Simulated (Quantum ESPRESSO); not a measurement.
# Electronic dielectric constant of rocksalt MgS estimated from its zinc-blende form

Magnesium sulfide is stable in the rocksalt structure (Fm-3m) and can be grown in thin layers with the zinc-blende structure (F-43m). A designer of optical layers who knows the dielectric constant of one form may want that of the other without a new calculation. Three old rules offer a conversion that uses only the densities. What do they predict for rocksalt MgS, starting from zinc blende?

Here $\varepsilon$ is the electronic constant, with the ions held still, so the refractive index is $n=\sqrt{\varepsilon}$. Both values in the table are computed in the local density approximation (LDA). Starting structures for one or more of the runs came from the Crystallography Open Database and the Materials Project. The rocksalt constant $\varepsilon_2$ enters none of the three predictions.

| quantity | symbol | value | unit | origin |
| --- | --- | --- | --- | --- |
| volume per formula unit, known form | $V_1$ | 43.72 | Å³ | from the cell |
| electronic dielectric constant there, mean of the principal values (field response with local fields) | $\varepsilon_1$ | 4.212 | – | computed [1] |
| volume per formula unit, this form | $V_2$ | 33.8 | Å³ | from the cell |
| computed constant at the second volume, used only to infer the change of polarisability | $\varepsilon_2$ | 5.644 | – | computed [2] |
| origin of the two cells | $\text{cells}$ | relaxed with LDA; relaxed with LDA | – | structures |

[1] Computed: Quantum ESPRESSO 7.5, DFT LDA, scalar-relativistic, plane waves, GBRV ultrasoft pseudopotentials.

[2] Computed: Quantum ESPRESSO 8.0, DFT LDA, scalar-relativistic, plane waves, PseudoDojo norm-conserving pseudopotentials.

## A student's solution (contains a mistake)

*The formula unit carries the same polarisability in both forms. Rocksalt is denser by*

$$\frac{\rho_2}{\rho_1}=\frac{V_1}{V_2}=\frac{43.72}{33.80}=1.293 .$$

*The dielectric constant measures the dipoles per volume, so it grows by the same factor. The Lorentz-Lorenz prediction is therefore*

$$\varepsilon_{LL}=4.212\times1.293=5.446 .$$

## Tutor's comment: vacuum does not get denser

The density ratio is right; the second step is wrong. In $\varepsilon=1+4\pi P/E$ the 1 belongs to empty space, and only the second term comes from matter. The dilute limit exposes the error: as $V_2\to\infty$ the student's formula gives $\varepsilon\to0$, whereas a vanishing gas must give $\varepsilon\to1$. The solution also never uses a local field, which is what distinguishes the Lorentz-Lorenz rule.

## The field that acts on an ion

In Gaussian units, let each formula unit respond linearly with polarisability $\alpha$:

$$P=\frac{\alpha}{V}E_{loc},\qquad E_{loc}=E+bP .$$

To find $b$ for point dipoles, draw a large sphere of radius $R$ around one ion. The matter outside acts through the charge on the sphere's wall, $\sigma=-P\cos\theta$. Its field at the centre, along $P$, is

$$\int_0^\pi\frac{P\cos^2\theta}{R^2}\,2\pi R^2\sin\theta\,d\theta=2\pi P\cdot\frac23=\frac{4\pi}{3}P .$$

Equal dipoles $p$ on one sublattice inside the sphere add, along their own direction $z$,

$$p\sum\frac{3z^2-r^2}{r^5}=0,$$

because cubic symmetry makes the sums over $x^2/r^5$, $y^2/r^5$ and $z^2/r^5$ equal. The transverse components cancel by the twofold axes. This holds at every ion site in both structures, so all ions feel the same field and their polarisabilities add to one $\alpha$. Hence $b=4\pi/3$. If the electrons are instead spread so widely that they feel only the average field, $b=0$.

## Three rules for a change of density

Solving for $P$ gives

$$\varepsilon-1=\frac{4\pi P}{E}=\frac{4\pi\alpha/V}{1-b\alpha/V}.$$

With $b=4\pi/3$ and $x=4\pi\alpha/(3V)$ this becomes

$$\varepsilon=1+\frac{3x}{1-x}=\frac{1+2x}{1-x},\qquad x=\frac{\varepsilon-1}{\varepsilon+2}.$$

If $\alpha$ is the same in both forms, $V(\varepsilon-1)/(\varepsilon+2)$ is constant: the Lorentz-Lorenz rule. With $b=0$, $V(\varepsilon-1)$ is constant: the Drude form. The Gladstone-Dale rule, that $V(n-1)$ is constant, is empirical and lies between them.

For small $\varepsilon-1$, $x\to(\varepsilon-1)/3$ and $n-1\to(\varepsilon-1)/2$, so all three rules coincide. In MgS $\varepsilon-1$ is about 3, and they separate.

## The working redone

Lorentz-Lorenz:

$$x_1=\frac{4.212-1}{4.212+2}=0.5171,\qquad x_2=0.5171\times1.293=0.6686,$$

$$\varepsilon_{LL}=\frac{1+2\times0.6686}{1-0.6686}=7.053 .$$

Drude form:

$$\varepsilon_D=1+(4.212-1)\times1.293=5.153 .$$

The student's value exceeds this by exactly $\rho_2/\rho_1-1$, about 0.29: the contribution of the "compressed" vacuum.

Gladstone-Dale, with the root kept unrounded in the calculator:

$$\varepsilon_{GD}=\left[1+(\sqrt{4.212}-1)\times1.293\right]^2=5.573 .$$

## How much the polarisability would have to change

Now the computed $\varepsilon_2$ is used. Keeping the Lorentz field, $\alpha=3Vx/(4\pi)$ gives

$$\alpha_1=\frac{3\times43.72\times0.5171}{4\pi}=5.397\ \text{Å}^3,$$

$$\alpha_2=\frac{3\times33.80}{4\pi}\,\frac{5.644-1}{5.644+2}=4.902\ \text{Å}^3 .$$

If $\alpha\propto V^\Lambda$, then

$$\Lambda=\frac{\ln(\alpha_2/\alpha_1)}{\ln(V_2/V_1)}=\frac{\ln(4.902/5.397)}{\ln(33.80/43.72)}=\frac{-0.09620}{-0.2573}=0.37 .$$

A fixed dipole has $\Lambda=0$; $\Lambda=1$ would leave $\alpha/V$, and so $\varepsilon$, unchanged. This exponent restates the computed result and does not predict it. It also joins two different structures, so it is not the response of either one to pressure.

| quantity | by hand | reference | unit | hand value less reference |
| --- | --- | --- | --- | --- |
| Lorentz-Lorenz, against the calculation at the second volume | 7.053 | 5.644 (a) | – | +1.41 (+25 %) |
| Drude form, against the calculation at the second volume | 5.153 | 5.644 (a) | – | −0.49 (−8.7 %) |
| Gladstone-Dale, against the calculation at the second volume | 5.573 | 5.644 (a) | – | −0.071 (−1.3 %) |

(a) Full calculation, as in [2].

## What the comparison can decide

The reference is an LDA calculation, not a measurement. The two constants were computed with different pseudopotentials, for which a scatter of about 1 % is a reasonable allowance. A 1 % change in $\varepsilon_1$ moves the Gladstone-Dale value by about 0.06, so its miss of 0.071 counts as agreement. One pair of structures does not establish an empirical rule.

The Lorentz-Lorenz excess of 1.41 is far outside that scatter. LDA transition energies are too low, which tends to make both constants too large, and the rule magnifies an error in $\varepsilon_1$ nearly threefold. Even so, lowering both constants by 0.2 would reduce the excess by only about 0.3.

The student's 5.446 is only about 0.20 below the reference, much closer than the correct Lorentz-Lorenz value. That is an accident: the missing local field lowers the result, and the scaled vacuum raises it.

## What this says about MgS

The rules predict 7.053 (Lorentz-Lorenz), 5.153 (Drude) and 5.573 (Gladstone-Dale) for rocksalt MgS. The computed constant lies between the two limits of the local field, so fixed point dipoles in the full Lorentz field are a poor picture of this sulfide. Either the polarisability is about 9 % smaller in rocksalt, or the valence electrons, spread over sulfur ions and bonds, feel less than the Lorentz field. Two dielectric constants cannot separate these causes.

Even the sign of the change in polarisability depends on the field assumed. With $b=0$, the Drude value is too low, so $\alpha$ must be larger in rocksalt, by roughly a tenth. For $N$ electrons bound with an average gap $E_P=\hbar\omega$, the static displacement $eE/(m\omega^2)$ gives $\alpha=Ne^2/(m\omega^2)$, and thus $\varepsilon-1\propto1/(VE_P^2)$. In this picture, due to Penn, the average gap would be about 5 % smaller in rocksalt, not wider as simple confinement by compression would suggest.

The geometry shows why simple compression is a doubtful guide. With $V=a^3/4$, the Mg–S distance is $a/2$ in rocksalt and $\sqrt3\,a/4$ in zinc blende. The volumes then make the bond about 6 % longer in the denser form. Rocksalt packs six neighbours around each ion instead of four, so its higher density comes from the arrangement and not from shorter bonds. A rule that knows only the density cannot see that difference.

Wall times in the study that this comes from, which may hold more runs than are used here (LDA, MgS, 2 atoms), on shared hosts:

| program | run | k-mesh | cutoff | q-mesh | hardware | wall time |
| --- | --- | --- | --- | --- | --- | --- |
| Quantum ESPRESSO's pw.x | cell relaxation | 6×6×6 | 45 Ry | – | 4 MPI ranks of Arm Neoverse V2 | 13 s |
| Quantum ESPRESSO's pw.x | SCF | 8×8×8 | 45 Ry | – | 4 MPI ranks of Arm Neoverse V2 | 4 s |
| Quantum ESPRESSO's ph.x | phonons by linear response | 8×8×8 | 45 Ry | 4×4×4 | 4 MPI ranks of Arm Neoverse V2 | 20 min |
| Quantum ESPRESSO's pw.x | cell relaxation | 6×6×6 | 101 Ry | – | 2 MPI ranks of Intel Xeon Platinum 8488C (Sapphire Rapids) | 21 s |
| Quantum ESPRESSO's pw.x | SCF | 8×8×8 | 84 Ry | – | 2 MPI ranks of Intel Xeon Platinum 8488C (Sapphire Rapids) | 9.3 s |
| Quantum ESPRESSO's ph.x | phonons by linear response | 8×8×8 | 84 Ry | – | 2 MPI ranks of Intel Xeon Platinum 8488C (Sapphire Rapids) | 8 min |

Each time is that of one step. Some steps read the files of earlier runs, which need not all be listed here.
